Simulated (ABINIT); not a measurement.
Two runs on BiOBr (P4/nmm).

The database entry behind the starting cell differs from later determinations by our own check (0.1 to 0.3 % short, probably kX units), so it need not match the best structure at ambient conditions.

```
Bi Br O
1.0
     3.91600    0.00000    0.00000
     0.00000    3.91600    0.00000
     0.00000    0.00000    8.07700
Bi Br O
2 2 2
Direct
  0.00000 0.50000 0.15400
  0.50000 0.00000 0.84600
  0.00000 0.50000 0.65300
  0.50000 0.00000 0.34700
  0.00000 0.00000 0.00000
  0.50000 0.50000 0.00000
```

The cell and positions come from the Crystallography Open Database and are kept as given unless a step says otherwise. Spin-orbit coupling is left out unless a run names it.

The first (ABINIT, G0W0 on PBEsol, norm-conserving files, 4×4×2 mesh, 134 bands, screening to 103.4 eV, Godby-Needs plasmon pole) moved the gap on the mesh from 2.21 eV to 3.63 eV.

Q: What gap does the second give (ABINIT, evGW on PBEsol, norm-conserving files, 4×4×2 mesh, 134 bands, screening to 103.4 eV, Godby-Needs plasmon pole, carried to self-consistency)?

4.02 eV, that is +0.39 eV from the first. Updating W too weakens the screening and widens the gap further.

A denser mesh or path gives a starting gap of 2.09 eV: the GW mesh misses a band edge, so its gaps are not the fundamental one.

The 4×4×2 mesh is coarse for this cell, which bears on the long-range parts of exchange and screening.

Measured cost of this study's runs, whether or not they are used above (ABINIT, PBEsol, BiBrO, 6 atoms, k-mesh 4×4×2, cutoff 42 Ha), all on 4 MPI ranks of Arm Neoverse V2, shared host:

| run | bands | screening cutoff | frequencies | runs | wall time |
| --- | --- | --- | --- | --- | --- |
| SCF | – | – | – | 1 | 71 s |
| states at fixed density | 146 | – | – | 1 | 2.7 min |
| screening | 134 | 3.8 Ha | plasmon pole | 1 | 4.4 min |
| G0W0 self-energy | 134 | 3.8 Ha | plasmon pole | 1 | 37 s |
| screening, one cycle | 134 | 3.8 Ha | plasmon pole | 6 | 98 s to 3.1 min each |
| evGW self-energy, one cycle | 134 | 3.8 Ha | plasmon pole | 3 | 12 to 13 min each |

Each time is that of one step. Some steps read the files of earlier runs, which need not all be listed here.

[Paths, hosts, dates, memory and timing lines, banners, echoed tables and standing remarks are left out of the program output.]

[Logs are printed without paths, hosts, clocks, repeated set-up lines and the standing remarks that a program may print on its own settings, such as how far it seeks lower states.]

[Runs of the session that timed out or met a known fault of the program may be left out.]

[Hosts, paths, dates, database ids (printed as entryN), source tags and the programs' standing remarks are cut or masked in the printed files.]

[G0W0 gaps are taken among the corrected bands and points alone; a level outside them can change the order at an edge.]

[Where the unnamed code stands beside ABINIT at settings called matched, ABINIT's density can come from a denser mesh and the files from another edition; pairs whose starting gaps differed by over 0.03 eV were left out, so agreement reads better than it is.]
